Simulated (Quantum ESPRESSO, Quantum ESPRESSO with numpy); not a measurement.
## Ca2Ge: polar coupling, polarons and model mobilities

Estimate the carrier mobilities of Ca2Ge from masses, dielectric constants, phonons and deformation potentials. The cell was relaxed beforehand at this level; its volume lies 7.2 % under that of the starting entry.

Program: Quantum ESPRESSO 7.5. Level of theory: DFT LDA, scalar-relativistic, plane waves, PseudoDojo norm-conserving pseudopotentials. Results are calculated unless marked as measured.

This is a report of a sequence of runs, with most program output left out.

### 1. The structure

The structure is cubic, space group Fm-3m (No. 225). The conventional cell has a = 7.010 Å, b = 7.010 Å, c = 7.010 Å, α = 90.00°, β = 90.00°, γ = 90.00°. Ca has 4 Ge at 3.04 Å nearest. Ge has 8 Ca at 3.04 Å nearest. Farther neighbours are not listed.

### 2. Ground state

The self-consistent density of the unstrained cell, on which its band runs build.

The input, scf.in:

```
&control
   calculation = 'scf'
   prefix = 'x'
   outdir = './tmp'
   pseudo_dir = './pseudo'
   tprnfor = .true.
   tstress = .true.
/
&system
   ibrav = 0
   nat = 3
   ntyp = 2
   ecutwfc = 78.0
   occupations = 'fixed'
   nbnd = 19
/
&electrons
   conv_thr = 1.0d-12
   mixing_beta = 0.7
   electron_maxstep = 100
/
ATOMIC_SPECIES
 Ca     40.0780  Ca.upf
 Ge     72.6300  Ge.upf
CELL_PARAMETERS angstrom
     0.000000000    3.505170264    3.505170264
     3.505170264    0.000000000    3.505170264
     3.505170264    3.505170264    0.000000000
ATOMIC_POSITIONS crystal
 Ca     0.750000000   0.750000000   0.750000000
 Ca     0.250000000   0.250000000   0.250000000
 Ge     0.000000000   0.000000000   0.000000000
K_POINTS automatic
 8 8 8 0 0 0
```

Command:

```bash
OMP_NUM_THREADS=1 mpirun -n 4 pw.x -nk 4 -in scf.in > scf.out
```

It took 30 s on 4 MPI ranks of Arm Neoverse V2, shared host; peak memory 0.11 GiB; 2 min of CPU time.

This step gave:

```
free energy                  : -4534.9309 eV
energy per atom              : -1511.6436 eV
volume per atom              : 28.71 Å³
pressure                     : -0.006000 GPa
gap on the ground-state mesh : 0.4490 eV
```

At this level the gap is 0.45 eV on the k-mesh of the self-consistent run, which can miss the band edges.

### 3. Effective masses

Central differences along 13 directions give the curvature at each extremum. Two step lengths are used, which the caption names.

The input, bands.in:

```
&control
  verbosity = 'high'
   calculation = 'bands'
   prefix = 'x'
   outdir = './tmp'
   pseudo_dir = './pseudo'
/
&system
  nbnd = 26
   ibrav = 0
   nat = 3
   ntyp = 2
   ecutwfc = 78.0
   occupations = 'fixed'
/
&electrons
  diago_full_acc = .true.
  diago_thr_init = 1.0d-9
   conv_thr = 1.0d-12
   mixing_beta = 0.7
   electron_maxstep = 100
/
ATOMIC_SPECIES
 Ca     40.0780  Ca.upf
 Ge     72.6300  Ge.upf
CELL_PARAMETERS angstrom
     0.000000000    3.505170264    3.505170264
     3.505170264    0.000000000    3.505170264
     3.505170264    3.505170264    0.000000000
ATOMIC_POSITIONS crystal
 Ca     0.750000000   0.750000000   0.750000000
 Ca     0.250000000   0.250000000   0.250000000
 Ge     0.000000000   0.000000000   0.000000000
K_POINTS crystal
 159
   0.000000000 -0.500000000 -0.500000000 1
   0.000000000 -0.477685393 -0.477685393 1
   0.022314607 -0.500000000 -0.477685393 1
   0.022314607 -0.477685393 -0.500000000 1
   0.015778810 -0.484221190 -0.468442380 1
  -0.015778810 -0.484221190 -0.500000000 1
   0.015778810 -0.468442380 -0.484221190 1
  -0.015778810 -0.500000000 -0.484221190 1
      [... 151 more points cut here ...]
```

Command:

```bash
OMP_NUM_THREADS=1 mpirun -n 4 pw.x -nk 4 -in bands.in > bands.out
```

Run time: 2.2 min. Hardware: 4 MPI ranks; peak memory 0.09 GiB.

Numbers from this step:

| Quantity | Value |
| --- | --- |
| gap | 0.449 eV |
| least direct gap at the extrema | 0.449 eV |

Principal masses from central differences at 0.008 and 0.03 1/Å; none where several bands meet, where no mass tensor could be fitted or where the gap at the point is too small for a parabola; 0.04 and 0.08 1/Å away from Γ, extrapolated to zero step, since the plane-wave count jumps with k. Band extrema:

```
      band  point  k1    k2    k3  valleys in the zone  degeneracy  E - E_VBM (eV)  direct gap there (eV)  m1 (m_e)  m2 (m_e)  m3 (m_e)  DOS mass of one valley (m_e)  conductivity mass (m_e)  non-parabolicity (1/eV)
conduction      X   0  -0.5  -0.5                    3           1           0.449                  0.449     0.346     0.346     0.495                          0.39                    0.385                        -
conduction      Γ   0     0     0                    1           1           1.407                  1.942     0.185     0.185     0.185                         0.185                    0.185                        -
   valence      X   0  -0.5  -0.5                    3           2               0                  0.449         -         -         -                             -                        -                        -
```

The refined gap is 0.449 eV, within a few meV of the value on the ground-state mesh.

### 4. Deformation potentials

Levels of different cells share no zero. Differences between bands need none; single edges are taken against the potential at the nuclei and a deep semicore band.

This step: DFT LDA, scalar-relativistic, plane waves, PseudoDojo norm-conserving pseudopotentials (Quantum ESPRESSO with numpy post-processing).

Numbers from this step:

```
bulk modulus                            : 41.1 GPa
conduction volume potential             : 3.731 eV, from the deepest semicore band
valence volume potential                : 2.255 eV, from the deepest semicore band
C11                                     : 88 GPa
C12                                     : 17.4 GPa
C44                                     : 21.4 GPa
Ξu of the X valleys                     : -2.444 eV, Herring-Vogt Xi_u of that conduction valley
effective acoustic potentials           : 4.09 eV, electrons, as the scattering model takes them: the volume part, with a shear part where a uniaxial potential or b and d were obtained; below cubic symmetry the r.m.s. over the strain directions that were run, each counted once
volume deformation potential of the gap : 1.476 eV, dE_gap/dlnV
pressure coefficient of the gap         : -35.9 meV/GPa
```

Central differences at +-0.01; hydro per unit volume strain; trig: xy = yz = xz; mean over a degenerate set; potential at the nuclei: smooth potential under a Gaussian of 0.2 Å, mean over atoms; neither reference gives absolute potentials. Deformation, by row:

```
strain        band  point  kx (Å⁻¹)  ky (Å⁻¹)  kz (Å⁻¹)  dE/d(strain), from the electrostatic potential at the nuclei (eV)  the same from the deepest semicore band (eV)  lowest branch less the mean (eV)  highest branch less the mean (eV)
 hydro  conduction      X    -0.896         0         0                                                              3.479                                         3.731                                 -                                  -
 hydro     valence      X    -0.896         0         0                                                              2.003                                         2.255                                 0                                  0
    zz  conduction      X    -0.896         0         0                                                              4.294                                         4.544                                 -                                  -
    zz  conduction      X         0         0    -0.896                                                               1.85                                           2.1                                 -                                  -
    zz     valence      X    -0.896         0         0                                                              0.598                                         0.847                            -0.773                              0.773
    zz     valence      X         0         0    -0.896                                                               4.82                                          5.07                                 0                                  0
  trig  conduction      X    -0.896         0         0                                                             -0.012                                        -0.015                                 -                                  -
  trig     valence      X    -0.896         0         0                                                             -0.019                                        -0.022                            -5.559                              5.559
```

One per cent more volume, by uniform scaling, moves the gap of 0.45 eV by +15 meV.

### 5. Linear response at Γ

Polar scattering is set by the two dielectric constants and the longitudinal optical modes, which linear response at the zone centre gives.

This step: DFT LDA, scalar-relativistic, plane waves, PseudoDojo norm-conserving pseudopotentials (Quantum ESPRESSO 7.5).

The input, ph.in:

```
phonons
&inputph
   prefix = 'x'
   outdir = './tmp'
   fildyn = 'g.dyn'
   tr2_ph = 1.0d-16
   epsil = .true.
/
0.000000000 0.000000000 0.000000000
```

scf.in is that of step 2.

Command:

```bash
OMP_NUM_THREADS=1 mpirun -n 4 ph.x -nk 4 -in ph.in > ph.out
```

Run time: 12 min. Hardware: 4 MPI ranks; peak memory 0.22 GiB; 50 min of CPU time.

ε∞:

```
14.41  0.00  0.00
 0.00 14.41  0.00
 0.00  0.00 14.41
```

Born charge (rows field, columns displacement), before the sum rule (e), principal values of the symmetric part by kind of site:

```
atom  atoms with these values    low  middle   high   mean
 Ca1                        2   1.89    1.89   1.89   1.89
 Ge3                        1  -3.80   -3.80  -3.80  -3.80
```

In full for Ca1:

```
1.89 0.00 0.00
0.00 1.89 0.00
0.00 0.00 1.89
```

Normalised displacements of the dynamical-matrix file; no sum rule. The modes at Γ (shares of kinetic energy by element, %):

```
mode  frequency (cm⁻¹)           symmetry  Ca %  Ge %
   1               4.9   T_1u G_15 G_4- I    52    48
   2               4.9   T_1u G_15 G_4- I    52    48
   3               4.9   T_1u G_15 G_4- I    53    47
   4             164.7   T_1u G_15 G_4- I    48    52
   5             164.7   T_1u G_15 G_4- I    48    52
   6             164.7   T_1u G_15 G_4- I    48    52
   7             194.1  T_2g G_25' G_5+ R   100     0
   8             194.1  T_2g G_25' G_5+ R   100     0
   9             194.1  T_2g G_25' G_5+ R   100     0
```

Displacements in mode 4 (164.7 cm⁻¹), the largest set to 1:
```
Ca1 -0.11 -0.91 -0.24
Ca2 -0.11 -0.91 -0.24
Ge3  0.13  1.00  0.26
```

Displacements in mode 8 (194.1 cm⁻¹), the largest set to 1:
```
Ca1 -0.20  1.00 -0.17
Ca2  0.20 -1.00  0.17
Ge3  0.00  0.00  0.00
```

The ε∞ is isotropic, 14.41. Mean Born charge (rows field, columns displacement), before the sum rule: Ca1 1.89, Ge3 -3.80 e.

### 6. Modes, infrared intensities and the static constant

The dynamical matrix is diagonalised with the sum rule, and the modes' dipoles give the ionic part of the static constant.

The input, dynmat.in:

```
&input
   fildyn = 'g.dyn'
   asr = 'simple'
   fileig = 'dynmat.eig'
   lperm = .true.
/
```

Command:

```bash
dynmat.x -in dynmat.in > dynmat.out
```

Run time: 0.47 s. Hardware: 1 thread; peak memory 0.22 GiB.

Unit eigenvectors of the mass-weighted matrix after the sum rule; no LO-TO term. Modes at Γ, with each element's share of the kinetic energy:

```
mode  frequency (cm⁻¹)           symmetry  Ca %  Ge %
   1               0.0   T_1u G_15 G_4- I    52    48
   2               0.0   T_1u G_15 G_4- I    52    48
   3               0.0   T_1u G_15 G_4- I    52    48
   4             164.6   T_1u G_15 G_4- I    48    52
   5             164.6   T_1u G_15 G_4- I    48    52
   6             164.6   T_1u G_15 G_4- I    48    52
   7             194.0  T_2g G_25' G_5+ R   100     0
   8             194.0  T_2g G_25' G_5+ R   100     0
   9             194.0  T_2g G_25' G_5+ R   100     0
```

Each mode apart, no LO-TO term. Infrared lines, with heights relative to the strongest:

```
position (cm⁻¹)  lines merged              label  IR intensity, relative
            165             3   T_1u G_15 G_4- I                     100
            194             3  T_2g G_25' G_5+ R                     0.0
```

ε₀ (ions relaxed, fixed cell):

```
22.35  0.00  0.00
 0.00 22.35  0.00
 0.00  0.00 22.35
```

The highest mode in this list at Γ, 194.0 cm⁻¹, is mostly motion of Ca (100 % of the kinetic energy). The strongest infrared line lies at 165 cm⁻¹ (T_1u G_15 G_4- I).

### 7. Zone-centre modes with the field of longitudinal waves

The input, dynmat.in:

```
&input
   fildyn = 'g.dyn'
   asr = 'simple'
   fileig = 'dynmat.eig'
   q(1) = 1.0
   q(2) = 0.0
   q(3) = 0.0
/
```

Command:

```bash
dynmat.x -in dynmat.in > dynmat.out
```

It took 0.47 s on 1 thread; peak memory 0.22 GiB.

### 8. Polaron and mobility models

The masses and dielectric data now enter closed formulas: Feynman's polaron for polar coupling, and, with the potentials and the stiffness, relaxation times for acoustic, polar and impurity scattering.

This step: DFT LDA, scalar-relativistic, plane waves, PseudoDojo norm-conserving pseudopotentials (Quantum ESPRESSO with numpy post-processing).

Numbers from this step:

```
electron hydrogenic level          : 10.5 meV, effective-mass donor or acceptor, conductivity mass and static constant
electron bohr radius               : 30.8 Å
hole hydrogenic level              : 31.2 meV, effective-mass donor or acceptor, conductivity mass and static constant
hole bohr radius                   : 10.3 Å
Fröhlich estimate of the gap shift : -32.2 meV, zero-point, weak-coupling estimate
Wannier exciton binding            : 18.9, 7.84 meV, with eps_inf and with eps_static
```

Parabolic valleys; elastic rates added, polar scattering with in-scattering (Rode's ladder). Electrons at 300 K, model:

```
n = N_ionised (cm^-3)  mobility (cm²/Vs)  |S| (uV/K)  conductivity (S/cm)  power factor (uW/cm K²)
              1.00e15                271        1048               0.0434                   0.0476
              1.00e16                269         850                0.431                    0.311
              1.00e17                259         656                 4.15                     1.79
              1.00e18                228         469                 36.6                     8.06
              1.00e19                188         287                  301                     24.8
              1.00e20                166         120                 2660                     38.3
```

Isotropic Froehlich model, one effective LO mode; binding, v, w, mass and radius near 0 K, while the mobility takes v and w at 300 K. Polarons, by row:

```
 carrier  Froehlich alpha  alpha hw (meV)  Feynman binding energy (meV)     v     w  model mass v²/w² (band masses)  radius (Å)  Hellwarth mobility at 300 K (cm²/Vs)
electron            0.356            9.06                          9.14  2.98   2.9                            1.06        84.2                                   258
    hole            0.908            23.1                          23.5  3.05  2.83                            1.16        20.5                                  30.9
```

300 K, model. Table of mobility, electron, mobility by carriers:

```
carriers (cm^-3)  mobility, electron, mobility (cm²/Vs)
          1.0e15                                    271
          1.0e16                                    269
          1.0e17                                    259
          1.0e18                                    228
          1.0e19                                    188
          1.0e20                                    166
```

Models at n = N_ionised = 1e16 cm^-3; no intervalley or optical deformation scattering. The electron mobility by temperature; values in cm²/Vs:

```
temperature (K)  Hellwarth polaron  acoustic  polar optical  impurity  total
            100               1170     15600           3110     43400   2140
            150                555      8470            964     70400    809
            200                382      5500            530     1.0e5    469
            300                258      3000            301     1.7e5    269
            400                207      1950            231     2.4e5    202
            500                178      1390            197     3.2e5    167
            700                146       840            162     4.9e5    129
```

Models at n = N_ionised = 1e16 cm^-3; no intervalley or optical deformation scattering. Table of hole mobility, Hellwarth polaron by temperature:

```
temperature (K)  hole mobility, Hellwarth polaron (cm²/Vs)
            100                                        137
            150                                       65.2
            200                                       45.2
            300                                       30.9
            400                                         25
            500                                       21.7
            700                                       17.9
```

Formulas: α = (e²/4πε₀ħ)(1/ε∞ − 1/ε₀)√(m/2ħω) with the density-of-states mass of one valley; Feynman's variational v and w at temperature (Ōsaka), with Hellwarth's mobility on the conductivity mass; acoustic rate ∝ D² kT g(E)/C; Brooks–Herring impurities; elastic rates added at each energy, and the polar term solved with its in-scattering on Rode's ladder of energies E ± ħω; hydrogenic level 13.6 eV · m/ε₀² on the conductivity mass. The relaxation-time rows were computed again from the same inputs, since a first pass had left out the in-scattering and read low.

The models took:

| Item | Value |
| --- | --- |
| masses from | DFT LDA, scalar-relativistic, plane waves, PseudoDojo norm-conserving pseudopotentials  |
| coupling from | DFT LDA, scalar-relativistic, plane waves, PseudoDojo norm-conserving pseudopotentials  |
| ε∞ | 14.40  |
| ε static | 22.35  |
| LO energy | 25.43 meV, effective (Hellwarth-Biaggio B) |
| longitudinal modulus | 76.9 GPa |
| potential reference | deepest semicore band  |
| electron DOS mass | 0.39 m_e, one valley and band |
| electron conductivity mass | 0.385 m_e |
| electron valleys or bands | 3  |
| electron deformation potential | 4.09 eV (0.5 at least) |
| hole DOS mass | 2.53 m_e, one valley and band |
| hole conductivity mass | 1.15 m_e |
| hole valleys or bands | 6  |

### 9. Outcome

```json
{"electron polaron": "α = 0.356, binding 9.14 meV, Hellwarth mobility (polar modes) 258 cm²/Vs at 300 K", "hole polaron": "α = 0.908, binding 23.5 meV, Hellwarth mobility (polar modes) 30.9 cm²/Vs at 300 K", "electron mobility, model, 300 K, 1e17 cm⁻³": "259 cm²/Vs", "electron hydrogenic level": "10.5 meV, effective-mass donor or acceptor, conductivity mass and static constant", "electron bohr radius": "30.8 Å", "hole hydrogenic level": "31.2 meV, effective-mass donor or acceptor, conductivity mass and static constant", "hole bohr radius": "10.3 Å", "Fröhlich estimate of the gap shift": "-32.2 meV, zero-point, weak-coupling estimate", "Wannier exciton binding": "18.9, 7.84 meV, with eps_inf and with eps_static"}
```

In words: The relaxation-time mobilities include in-scattering, computed again from the inputs after a first pass without it. Both carriers couple weakly to the polar modes (α under 1), and a band picture holds. No relaxation-time mobility is given for the hole: the model takes no shear part into its acoustic potential for this edge. The continuum model cannot tell whether a carrier traps itself on a few atoms, as holes do in many halides and oxides. With so small a gap the lightly doped rows ignore the carriers excited across it. Two models stand side by side: the polaron model dresses the carrier and counts polar modes alone, while the relaxation-time model keeps the bare mass and adds acoustic and impurity scattering, so their mobilities need not agree. Hellwarth's formula also reads low where kT is well under the phonon energy, by about 3kT/2ħω. For electrons at 300 K and 1e16 cm⁻³ the polar optical scattering limits the model's mobility. These are closed-form models on parabolic, isotropic bands, good for trends. They leave out intervalley, optical deformation and piezoelectric scattering, so where polar coupling is weak the mobilities can be several times too high, for holes up to ten times. Semilocal functionals usually give gaps that are too small, and light masses that are too light along with them. Spin–orbit coupling is left out, which can shift and split bands of the heavier elements.

[Launcher and loader lines and one remark on files are left out of these logs.]

[Logs are printed without paths, hosts, clocks, repeated set-up lines and the standing remarks that a program may print on its own settings, such as how far it seeks lower states.]

[Hosts, paths, dates, database ids (printed as entryN), source tags and the programs' standing remarks are cut or masked in the printed files.]
